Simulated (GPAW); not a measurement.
## BaO (Fm-3m): refractive index against wavelength

The refractive index of BaO (Fm-3m) below the direct gap (2.07 eV on the mesh) is read from one computed spectrum, n = √(Re ε).

Cell: a, b, c = 3.889, 3.889, 3.889 Å (primitive vectors), 2 atoms.

Method: GPAW 26.7.0, PBE, RPA, k-mesh 11×11×11, local fields up to 50 eV, Lorentzian half width 0.15 eV.

Launch of the response step: `OMP_NUM_THREADS=1 python df.py`. The run took 91 s, its band step included, on 1 thread of Arm Neoverse V1, with other jobs on the host.

| wavelength (nm) | photon energy E (eV) | n |
| --- | --- | --- |
| 3000 | 0.413 | 2.0261 |
| 2000 | 0.620 | 2.0308 |
| 1550 | 0.800 | 2.0365 |
| 1310 | 0.946 | 2.0425 |
| 1064 | 1.165 | 2.0539 |
| 850 | 1.459 | ? |

In the single-oscillator model n² − 1 = E₀E_d/(E₀² − E²), so 1/(n² − 1) = E₀/E_d − E²/(E₀E_d) is linear in E².

Working, on the rows shown:

| x = E² (eV²) | y = 1/(n² − 1) |
| --- | --- |
| 0.170801 | 0.322053 |
| 0.384302 | 0.320087 |
| 0.639837 | 0.317729 |
| 0.895757 | 0.315278 |
| 1.35784 | 0.310703 |

Means: x̄ = 0.68971, ȳ = 0.31717. Σ(x − x̄)(y − ȳ) = -0.008163, Σ(x − x̄)² = 0.8539. Slope = -0.008163 / 0.8539 = -0.00956; intercept = ȳ − slope · x̄ = 0.32376. Turned back into n, the line misses the rows shown by at most 0.0002.

**Question.** What does the fit predict for the withheld row, and how well does it do?

**Answer.** At x = 2.1276 the line gives y = 0.30342, that is 2.0726. The run gave 2.0754, so the extrapolation is off by 0.0028, 6 % of the range in the table.

Refitted with all rows, the slope is -0.01005 and the intercept 0.32405. These give E₀ = √(intercept/−slope) = 5.68 eV and E_d = E₀/intercept = 17.5 eV; E₀ is 2.7 times the direct gap. The electronic limit at long wavelengths, without lattice vibrations, is n = √(1 + 1/intercept) = 2.021. The cell comes from an older database entry, whose edges can be off by a per cent or so. Excitons are left out; PBE gaps are as a rule too small. The values come from a sum over the points of one k-mesh and carry its error, which grows as the direct gap shrinks. This version of GPAW has incomplete matrix elements in the optical limit, which can lower ε − 1 by up to a tenth where first-row anions or d states rule. Spin-orbit coupling is left out.
